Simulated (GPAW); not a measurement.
# S K ELNES/XANES of Li2S (P6_3/mmc) from DFT

Aim: the near-edge shape at the S K edge of Li2S (P6_3/mmc), and what the core hole does to it.

Calculated with GPAW 26.7.0; X-ray absorption from dipole matrix elements to empty bands, plane-wave PAW LDA.

## 1. Starting point

Symmetry: P6_3/mmc, No. 194, hexagonal system. The conventional cell has a = 3.929 Å, b = 3.929 Å, c = 7.107 Å, α = 90.00°, β = 90.00°, γ = 120.00°. Nearest to S lie 8 Li at 2.43 to 2.53 Å. Nearest to Li lie 1 Li at 2.24 Å and 4 S at 2.43 to 2.53 Å. Farther neighbours and most contacts between anions are not listed.

## 2. The field without a hole

A plain self-consistent run shows whether there is a gap, which decides the set-up of the core-hole run.

Input file scf.py:

```python
import numpy as np
from ase import Atoms
from ase.parallel import parprint, paropen
from gpaw import GPAW, PW, FermiDirac, Mixer, MixerDif, setup_paths
from gpaw.test import gen
setup_paths.insert(0, '.')
gen('S', name='nch1s', xcname='LDA', corehole=(1, 0, 0), write_xml=True)
from gpaw.mpi import world
world.barrier()

atoms = Atoms('S2Li4',
    cell=[[3.929312, 0, 0],
     [-1.964656, 3.40288401, 0],
     [0, 0, 7.107135]],
    scaled_positions=[[0.66666667, 0.33333333, 0.75],
     [0.33333333, 0.66666667, 0.25],
     [0.33333333, 0.66666667, 0.592125],
     [0.33333333, 0.66666667, 0.907875],
     [0.66666667, 0.33333333, 0.407875],
     [0.66666667, 0.33333333, 0.092125]],
    pbc=True)
atoms.calc = calc = GPAW(legacy_gpaw=True, mode=PW(500, force_complex_dtype=True), xc='LDA', setups={0: 'nch1s'},
    kpts={'size': (7, 7, 4), 'gamma': True}, occupations=FermiDirac(0.05),
    charge=0, mixer=Mixer(0.1, 5, 50), maxiter=150,
    convergence={'density': 0.0001, 'eigenstates': 1e-6}, txt='scf.txt')
energy = atoms.get_potential_energy() + calc.get_reference_energy()
ef = calc.get_fermi_level()
out = dict(energy=energy, fermi=ef, forces=atoms.get_forces().tolist())
parprint(f'all-electron energy {energy:.4f} eV, Fermi level {ef:.4f} eV')
ev = np.array([[calc.get_eigenvalues(k, s) for k in range(len(calc.get_ibz_k_points()))] for s in range(calc.get_number_of_spins())])
out['homo'], out['lumo'], out['counts'] = ev[ev < ef].max(), ev[ev > ef].min(), sorted(set((ev < ef).sum((0, 2)).tolist()))
out['filled'] = (ev[:, 0] < ef).sum(1).tolist()
import json
with paropen('out.json', 'w') as f:
    json.dump(out, f)
```

The run is started by

```sh
$ OMP_NUM_THREADS=1 mpirun -n 4 gpaw python scf.py
```

Numbers of over 12 decimals in the logs are rounded to 6 here.

Log:

```text
Input parameters:
  convergence: {density: 0.0001,
                eigenstates: 1e-06}
  kpts: {gamma: True,
         size: (7, 7, 4)}
  maxiter: 150
  mixer: {backend: pulay,
          beta: 0.1,
          method: separate,
          nmaxold: 5,
          weight: 50}
  mode: {ecut: 500.0,
         force_complex_dtype: True,
         name: pw}
  occupations: {fixmagmom: False,
                name: fermi-dirac,
                width: 0.05}
  setups: {0: nch1s}

Initialize ...

[... PAW data sets ...]

Reference energy: -22447.603069  # eV

Spin-paired calculation

[... convergence settings ...]
Symmetries present (total): 4
  [... symmetry matrices ...]

196 k-points: 7 x 7 x 4 Monkhorst-Pack grid + [0.000000,0.000000,1/8]
39 k-points in the irreducible part of the Brillouin zone
       k-points in crystal coordinates                weights
   0:     0.00000000    0.00000000    0.00000000          1/196
   1:     0.00000000    0.00000000    0.25000000          2/196
   2:     0.00000000    0.00000000    0.50000000          1/196
   3:     0.14285714    0.00000000   -0.25000000          6/196
   4:     0.14285714    0.00000000    0.00000000          6/196
   5:     0.14285714    0.00000000    0.25000000          6/196
   6:     0.14285714    0.00000000    0.50000000          6/196
   7:     0.14285714    0.14285714    0.00000000          6/196
   8:     0.14285714    0.14285714    0.25000000          8/196
   9:     0.14285714    0.14285714    0.50000000          6/196
          ...
  38:     0.42857143    0.42857143    0.50000000          6/196

Wave functions: Plane wave expansion
  Cutoff energy: 500.000 eV
  Number of coefficients (min, max): 2383, 2438
  Pulay-stress correction: 0.000000 eV/Ang^3 (de/decut=0.000000)
  Using FFTW library
  Wavefunction extrapolation:
    Improved wavefunction reuse through dual PAW basis

Occupation numbers: Fermi-Dirac:
  width: 0.0500  # eV

Eigensolver
   Davidson(niter=2)

Densities:
  Coarse grid: 21*21*40 grid
  Fine grid: 42*42*80 grid
  Total Charge: 0.000000

Density mixing:
  Method: separate
  Backend: pulay
  Linear mixing parameter: 0.1
  old densities: 5
  Width of damping distribution: 1.1
  Damping of long wavelength oscillations: 50

[... Hamiltonian set-up ...]
Number of atoms: 6
Number of atomic orbitals: 24
Number of bands in calculation: 14
Number of valence electrons: 16
Bands to converge: occupied

... initialized

Initializing position-dependent things.

Density initialized from atomic densities
Creating initial wave functions:
  14 bands from LCAO basis set

        Li

        Li  S

        S   Li

            Li

Atomic positions and initial magnetic moments

Positions:
   0 S      1.964656    1.134295    5.330351    ( 0.0000,  0.0000,  0.0000)
   1 S     -0.000000    2.268589    1.776784    ( 0.0000,  0.0000,  0.0000)
   2 Li    -0.000000    2.268589    4.208312    ( 0.0000,  0.0000,  0.0000)
   3 Li    -0.000000    2.268589    6.452390    ( 0.0000,  0.0000,  0.0000)
   4 Li     1.964656    1.134295    2.898823    ( 0.0000,  0.0000,  0.0000)
   5 Li     1.964656    1.134295    0.654745    ( 0.0000,  0.0000,  0.0000)

Unit cell:
           periodic     x           y           z      points  spacing
  1. axis:    yes    3.929312    0.000000    0.000000    21     0.1620
  2. axis:    yes   -1.964656    3.402884    0.000000    21     0.1620
  3. axis:    yes    0.000000    0.000000    7.107135    40     0.1777

  Lengths:   3.929312   3.929312   7.107135
  Angles:   90.000000  90.000000 120.000000

Effective grid spacing dv^(1/3) = 0.1753

iter:   1   -24.923912
iter:   2   -24.869203   -1.89  -0.94
iter:   3   -24.742570   -2.13  -0.99
iter:   4   -24.737692   -3.07  -1.33
iter:   5   -24.733278   -2.91  -1.59
iter:   6   -24.732309c  -3.98  -2.29
iter:   7   -24.732165c  -4.98  -2.42
iter:   8   -24.732081c  -4.73  -2.77
iter:   9   -24.732078c  -6.53c -3.20
iter:  10   -24.732039c  -5.82  -3.22
iter:  11   -24.732038c  -6.83c -3.95
iter:  12   -24.732038c  -8.06c -4.64c

Converged after 12 iterations.

Dipole moment: (-0.000000, 0.000000, 0.000000) |e|*Ang

Energy contributions relative to reference atoms: (reference = -22447.603069)

Kinetic:        +24.528137
Potential:      -23.633389
External:        +0.000000
XC:             -25.679634
Entropy (-ST):   -0.000000
Local:           +0.052847
SIC:             +0.000000
--------------------------
Free energy:    -24.732038
Extrapolated:   -24.732038

Showing only first 2 kpts
 Kpt  Band  Eigenvalues  Occupancy
  0     6      1.46391    2.00000
  0     7      1.47374    2.00000
  0     8      4.80781    0.00000
  0     9      6.32786    0.00000

  1     6      1.38633    2.00000
  1     7      1.39597    2.00000
  1     8      5.42195    0.00000
  1     9      6.57505    0.00000

Fermi level: 3.46410

Gap: 3.086 eV
Transition (v -> c):
  (s=0, k=0, n=7, [0.00, 0.00, 0.00]) -> (s=0, k=33, n=8, [0.43, 0.29, 0.00])
Direct/indirect transitions are different
Direct gap: 3.334 eV
Transition at: (s=0, k=0, n=7, [0.00, 0.00, 0.00])

Forces in eV/Ang:
  0 S    -0.00000   -0.16307   -0.00002
  1 S    -0.00000    0.16307    0.00002
  2 Li    0.00000   -0.05579   -0.00240
  3 Li    0.00000   -0.05715    0.00239
  4 Li    0.00000    0.05579    0.00240
  5 Li    0.00000    0.05715   -0.00239
Scalar-relativistic atomic LDA calculation for S (Sulfur, Z=16)
Core hole in 1s state (1s occupation: 2.0)
450 radial gridpoints.
|------------------------------------------------|
|------------------------------------------------|
[... the atom generator's iteration count ...]

Energy contributions:
-------------------------
Kinetic:     +398.923399
XC:           -24.210329
Potential:   -772.509196
-------------------------
Total:       -397.796126

state      eigenvalue         ekin         rmax
-----------------------------------------------
1s^2.0 :   -88.078630   121.519046        0.063
2s^2.0 :    -7.745453    18.438857        0.389
2p^6.0 :    -5.751715    17.606302        0.325
3s^2.0 :    -0.634959     2.788351        1.406
3p^4.0 :    -0.261139     1.948270        1.598
-----------------------------------------------
(units: Bohr and Hartree)

Generating PAW setup
Kinetic energy of the core from tauc = 386.637961197899
Cutoffs:
rc(s)=1.840
rc(p)=1.850
rc(d)=1.700
rc(vbar)=1.720
rc(comp)=1.430
rc(nct)=1.850

Kinetic energy of the core states: 385.553617
Charge: 0.0
Core electrons: 10.0
Valence electrons: 6.0
Pseudo-core charge: 0.059824
Shape function alpha=4.890
Pseudo-electron charge 6.430847
state    eigenvalue         norm
--------------------------------
3s(2) :    -0.634959     1.191395
*s    :     0.365041
3p(4) :    -0.261139     0.997058
*p    :     0.738861
*d    :     0.000000
--------------------------------

Diagonalizing with gridspacing h=0.050

state   all-electron     PAW
-------------------------------
3s:      -0.634959    -0.635587
3p:      -0.261139    -0.261554
*d:                    0.043150
*f:                    0.074695
-------------------------------
all-electron energy -22472.3351 eV, Fermi level 3.4641 eV
```

The job ended after 9.8 s (4 MPI ranks of Intel Xeon Platinum 8488C (Sapphire Rapids), shared host; peak memory 0.19 GiB).

The mesh shows a gap of 3.09 eV, so the hole is first treated in a charged cell, without the excited electron.

## 3. Spectrum without a core hole, S atom 1

This cheap baseline ignores the attraction of the hole: it shows the absorber's empty states as they are in the ground state. The data set with a hole of occupation 0 only carries the core orbital.

The absorber has 2 Li at 2.43 Å and 6 Li at 2.53 Å (8-fold, site symmetry -6m2).

Input file xas.py:

```python
import numpy as np
from ase import Atoms
from ase.parallel import parprint, paropen
from gpaw import GPAW, PW, FermiDirac, Mixer, MixerDif, setup_paths
from gpaw.test import gen
setup_paths.insert(0, '.')
gen('S', name='nch1s', xcname='LDA', corehole=(1, 0, 0), write_xml=True)
from gpaw.mpi import world
world.barrier()

atoms = Atoms('S2Li4',
    cell=[[3.929312, 0, 0],
     [-1.964656, 3.40288401, 0],
     [0, 0, 7.107135]],
    scaled_positions=[[0.66666667, 0.33333333, 0.75],
     [0.33333333, 0.66666667, 0.25],
     [0.33333333, 0.66666667, 0.592125],
     [0.33333333, 0.66666667, 0.907875],
     [0.66666667, 0.33333333, 0.407875],
     [0.66666667, 0.33333333, 0.092125]],
    pbc=True)
atoms.calc = calc = GPAW(legacy_gpaw=True, mode=PW(500, force_complex_dtype=True), xc='LDA', setups={0: 'nch1s'},
    kpts={'size': (7, 7, 4), 'gamma': True}, occupations=FermiDirac(0.02),
    charge=0, mixer=Mixer(0.1, 5, 50), maxiter=150,
    convergence={'density': 0.0001, 'eigenstates': 1e-6}, txt='scf.txt')
energy = atoms.get_potential_energy() + calc.get_reference_energy()
ef = calc.get_fermi_level()
out = dict(energy=energy, fermi=ef, forces=atoms.get_forces().tolist())
parprint(f'all-electron energy {energy:.4f} eV, Fermi level {ef:.4f} eV')
ev = np.array([[calc.get_eigenvalues(k, s) for k in range(len(calc.get_ibz_k_points()))] for s in range(calc.get_number_of_spins())])
out['homo'], out['lumo'], out['counts'] = ev[ev < ef].max(), ev[ev > ef].min(), sorted(set((ev < ef).sum((0, 2)).tolist()))
out['filled'] = (ev[:, 0] < ef).sum(1).tolist()

from ase.units import Ha
from gpaw.xas import dipole_matrix_elements
nb = int(calc.get_number_of_electrons() / 2) + 60
top, nb = nb, nb + 8 + nb // 12
nscf = calc.fixed_density(kpts={'size': (7, 7, 3), 'gamma': True}, nbands=nb,
    convergence={'bands': top, 'eigenstates': 5e-3}, maxiter=60, txt='nscf.txt')
cell = atoms.cell.array
ops = [cell.T @ U.T @ np.linalg.inv(cell.T) for U in nscf.wfs.kd.symmetry.op_scc]
filled = [8]  # bands filled in the ground state, by spin
E = np.arange(-25, 34, 0.1)
fwhm = np.interp(E, [4, 25], [0.9, 3.5])
Y, X, zero, highest = 0, 0, 1e9, 1e9
for spin in range(nscf.get_number_of_spins()):
    wfs = nscf.wfs
    mine = wfs.bd.get_slice()  # this rank's bands
    A = dipole_matrix_elements(wfs.setups[0])
    eps = np.zeros((wfs.kd.nibzkpts, nb))
    d = np.zeros((3, A.shape[1], wfs.kd.nibzkpts, nb), complex)
    for kpt in wfs.kpt_u:
        if kpt.s == spin and 0 in kpt.P_ani:
            eps[kpt.k, mine] = kpt.eps_n * Ha
            d[:, :, kpt.k, mine] = (kpt.weight * wfs.nspins / 2) ** 0.5 * np.inner(A, kpt.P_ani[0])
    world.sum(eps)
    world.sum(d)
    T = np.einsum('amkn,bmkn->abkn', d, d.conj()).real
    T = sum(np.einsum('ai,ijkn,bj->abkn', R, T, R) for R in ops) / len(ops)
    empty = np.ones_like(eps, bool) & (np.arange(nb) >= filled[spin])
    zero, highest = min(zero, eps[empty].min()), min(highest, eps[:, top - 1].min())
    lines = [(eps, T, empty)] if spin == 0 else lines + [(eps, T, empty)]
for eps, T, empty in lines:
    f = np.einsum('aakn->akn', T).reshape(3, -1)
    x = eps.ravel() - zero
    w = np.interp(x, E, fwhm) / 2.35482
    g = np.exp(-0.5 * ((E[:, None] - x) / w) ** 2) / (w * (2 * np.pi) ** 0.5)
    Y = Y + (f * empty.ravel()) @ g.T
    X = X + (f * ~empty.ravel()) @ g.T
out.update(E=E.round(2).tolist(), xas=Y.tolist(), xes=X.tolist(), zero=zero, valid=highest - zero, nk=len(eps), nb=nb)
for i in range(0, len(E), 10):
    parprint(f'{E[i]:7.2f}', *(f'{v:10.3e}' for v in Y[:, i]))
import json
with paropen('out.json', 'w') as f:
    json.dump(out, f)
```

The run is started by

```sh
$ OMP_NUM_THREADS=1 mpirun -n 4 gpaw python xas.py
```

Log:

```text
Input parameters:
  convergence: {density: 0.0001,
                eigenstates: 1e-06}
  kpts: {gamma: True,
         size: (7, 7, 4)}
  maxiter: 150
  mixer: {backend: pulay,
          beta: 0.1,
          method: separate,
          nmaxold: 5,
          weight: 50}
  mode: {ecut: 500.0,
         force_complex_dtype: True,
         name: pw}
  occupations: {fixmagmom: False,
                name: fermi-dirac,
[...]
*p    :     0.738861
*d    :     0.000000
--------------------------------

Diagonalizing with gridspacing h=0.050

state   all-electron     PAW
-------------------------------
3s:      -0.634959    -0.635587
3p:      -0.261139    -0.261554
*d:                    0.043150
*f:                    0.074695
-------------------------------
all-electron energy -22472.3351 eV, Fermi level 4.0385 eV
[...]
32.00  3.153e-06  2.797e-06  2.561e-06
  33.00  2.849e-06  2.580e-06  2.591e-06
[key lines of the parts left out:]
Converged after 12 iterations.
Dipole moment: (-0.000000, 0.000000, 0.000000) |e|*Ang
Free energy:    -24.732038
Fermi level: 4.03852
```

It took 20 s on 4 MPI ranks; peak memory 0.26 GiB.

The S K spectrum, S atom 1, no core hole (energy from the lowest empty level; intensity scaled to a mean of 1 over the first 20 eV; polarised curves are means over the symmetry-equivalent atoms):

```
E (eV)  isotropic  ε ⊥ c  ε ∥ c
  -2.0       0.00   0.00   0.00
  -1.5       0.00   0.00   0.00
  -1.0       0.00   0.00   0.00
  -0.5       0.00   0.00   0.01
   0.0       0.04   0.03   0.07
   0.5       0.25   0.20   0.35
   1.0       0.60   0.49   0.84
   1.5       0.64   0.53   0.86
   2.0       0.45   0.34   0.67
   2.5       0.36   0.34   0.40
   3.0       0.64   0.67   0.59
   3.5       1.14   1.17   1.06
   4.0       1.53   1.58   1.44
   4.5       1.98   1.75   2.43
   5.0       2.41   2.26   2.70
   5.5       2.11   2.38   1.56
   6.0       1.86   2.02   1.56
   6.5       1.73   1.65   1.88
   7.0       1.47   1.49   1.43
   7.5       1.24   1.47   0.78
   8.0       1.12   1.43   0.49
   8.5       0.97   1.20   0.52
   9.0       0.83   0.86   0.78
   9.5       0.82   0.64   1.17
  10.0       0.95   0.66   1.53
  10.5       1.08   0.81   1.62
  11.0       1.08   0.90   1.43
  11.5       1.00   0.88   1.24
  12.0       0.94   0.81   1.21
  12.5       0.96   0.80   1.26
  13.0       1.01   0.87   1.28
  13.5       1.04   0.96   1.19
  14.0       1.03   1.02   1.06
  14.5       1.01   1.03   0.96
  15.0       0.95   0.98   0.90
  15.5       0.87   0.89   0.82
  16.0       0.76   0.78   0.74
  16.5       0.69   0.70   0.67
  17.0       0.65   0.66   0.65
  17.5       0.65   0.65   0.66
  18.0       0.66   0.65   0.68
  18.5       0.67   0.66   0.70
  19.0       0.68   0.66   0.72
  19.5       0.69   0.67   0.72
  20.0       0.68   0.67   0.70
  20.5       0.68   0.67   0.68
  21.0       0.67   0.68   0.64
  21.5       0.66   0.69   0.61
  22.0       0.66   0.69   0.59
  22.5       0.65   0.69   0.57
  23.0       0.65   0.69   0.56
  23.5       0.65   0.69   0.57
  24.0       0.67   0.70   0.60
  24.5       0.70   0.72   0.64
  25.0       0.73   0.75   0.68
  25.5       0.76   0.79   0.72
  26.0       0.79   0.82   0.75
  26.5       0.82   0.84   0.77
  27.0       0.83   0.86   0.78
  27.5       0.84   0.87   0.79
  28.0       0.84   0.87   0.79
  28.5       0.84   0.87   0.79
  29.0       0.85   0.88   0.78
  29.5       0.86   0.89   0.78
  30.0       0.87   0.91   0.79
  30.5       0.88   0.93   0.79
  31.0       0.89   0.94   0.79
  31.5       0.88   0.93   0.78
```

Main maxima below 24 eV (height): 1.3 eV (0.67), 5.0 eV (2.41), 10.7 eV (1.09) and 13.7 eV (1.04). A K edge sees empty p states on the absorber.

The same matrix elements for filled bands give the S K emission of S atom 1 (ground-state approximation; energy from the lowest empty level, largest value 1):

```
E (eV)  emission
-24.00      0.00
-23.25      0.00
-22.50      0.00
-21.75      0.00
-21.00      0.00
-20.25      0.00
-19.50      0.00
-18.75      0.00
-18.00      0.00
-17.25      0.00
-16.50      0.00
-15.75      0.00
-15.00      0.00
-14.25      0.00
-13.50      0.00
-12.75      0.00
-12.00      0.00
-11.25      0.00
-10.50      0.00
 -9.75      0.00
 -9.00      0.00
 -8.25      0.00
 -7.50      0.00
 -6.75      0.03
 -6.00      0.39
 -5.25      0.79
 -4.50      0.98
 -3.75      0.66
 -3.00      0.14
 -2.25      0.00
 -1.50      0.00
 -0.75      0.00
  0.00      0.00
  0.75      0.00
  1.50      0.00
  2.25      0.00
  3.00      0.00
```

Emission maxima: -4.6 eV (1.00).

## 4. Reference energy of the supercell

The photon energy needs a difference of total energies, so the cell and mesh of the coming hole run are first run without a hole.

scf.py: that of step 2 with these lines changed.

```diff
@@ -10,15 +10,27 @@
 
-atoms = Atoms('S2Li4',
-    cell=[[3.929312, 0, 0],
-     [-1.964656, 3.40288401, 0],
+atoms = Atoms('S6Li12',
+    cell=[[0, 6.80576801, 0],
+     [-5.89396799, 3.40288401, 0],
      [0, 0, 7.107135]],
-    scaled_positions=[[0.66666667, 0.33333333, 0.75],
-     [0.33333333, 0.66666667, 0.25],
-     [0.33333333, 0.66666667, 0.592125],
-     [0.33333333, 0.66666667, 0.907875],
-     [0.66666667, 0.33333333, 0.407875],
-     [0.66666667, 0.33333333, 0.092125]],
+    scaled_positions=[[0.33333333, 0.66666667, 0.75],
+     [0.66666667, 0, 0.75],
+     [0, 0.33333333, 0.75],
+     [0.33333333, 0, 0.25],
+     [0.66666667, 0.33333333, 0.25],
+     [0, 0.66666667, 0.25],
+     [0.33333333, 0, 0.592125],
+     [0.66666667, 0.33333333, 0.592125],
+     [0, 0.66666667, 0.592125],
+     [0.33333333, 0, 0.907875],
+     [0.66666667, 0.33333333, 0.907875],
+     [0, 0.66666667, 0.907875],
+     [0.33333333, 0.66666667, 0.407875],
+     [0.66666667, 0, 0.407875],
+     [0, 0.33333333, 0.407875],
+     [0.33333333, 0.66666667, 0.092125],
+     [0.66666667, 0, 0.092125],
+     [0, 0.33333333, 0.092125]],
     pbc=True)
 atoms.calc = calc = GPAW(legacy_gpaw=True, mode=PW(500, force_complex_dtype=True), xc='LDA', setups={0: 'nch1s'},
-    kpts={'size': (7, 7, 4), 'gamma': True}, occupations=FermiDirac(0.05),
+    kpts={'size': (3, 3, 3), 'gamma': True}, occupations=FermiDirac(0.02),
     charge=0, mixer=Mixer(0.1, 5, 50), maxiter=150,
```

The run is started by

```sh
$ OMP_NUM_THREADS=1 mpirun -n 4 gpaw python scf.py
```

Log:

```text
Input parameters:
  convergence: {density: 0.0001,
                eigenstates: 1e-06}
  kpts: {gamma: True,
         size: (3, 3, 3)}
  maxiter: 150
  mixer: {backend: pulay,
          beta: 0.1,
          method: separate,
          nmaxold: 5,
          weight: 50}
  mode: {ecut: 500.0,
         force_complex_dtype: True,
         name: pw}
  occupations: {fixmagmom: False,
                name: fermi-dirac,
[...]
--------------------------------
3s(2) :    -0.634959     1.191395
*s    :     0.365041
3p(4) :    -0.261139     0.997058
*p    :     0.738861
*d    :     0.000000
--------------------------------

Diagonalizing with gridspacing h=0.050

state   all-electron     PAW
-------------------------------
3s:      -0.634959    -0.635587
3p:      -0.261139    -0.261554
*d:                    0.043150
*f:                    0.074695
-------------------------------
all-electron energy -67416.9996 eV, Fermi level 2.6469 eV
[key lines of the parts left out:]
Converged after 12 iterations.
Dipole moment: (0.000000, -0.000000, 0.000000) |e|*Ang
Free energy:    -74.190382
Fermi level: 2.64694
```

The job ended after 20 s (4 MPI ranks; peak memory 0.32 GiB).

Reference energy: -67417.000 eV with the cores included.

(Part 1 of 3 ends here.)

[Banner, clock and machine lines of the logs are left out without a mark of their own.]

[Logs are printed without paths, hosts, clocks, repeated set-up lines and the standing remarks that a program may print on its own settings, such as how far it seeks lower states.]

[Hosts, paths, dates, database ids (printed as entryN), source tags and the programs' standing remarks are cut or masked in the printed files.]

[Lists of maxima count a maximum above −3 eV only where it reaches 4 % of the highest in the window and stands out from its surroundings by 2 % of it (1.5 % where it reaches 55 %); shoulders and weaker maxima are passed over, and of the rest the first, up to two pre-edge ones and the few strongest are named.]
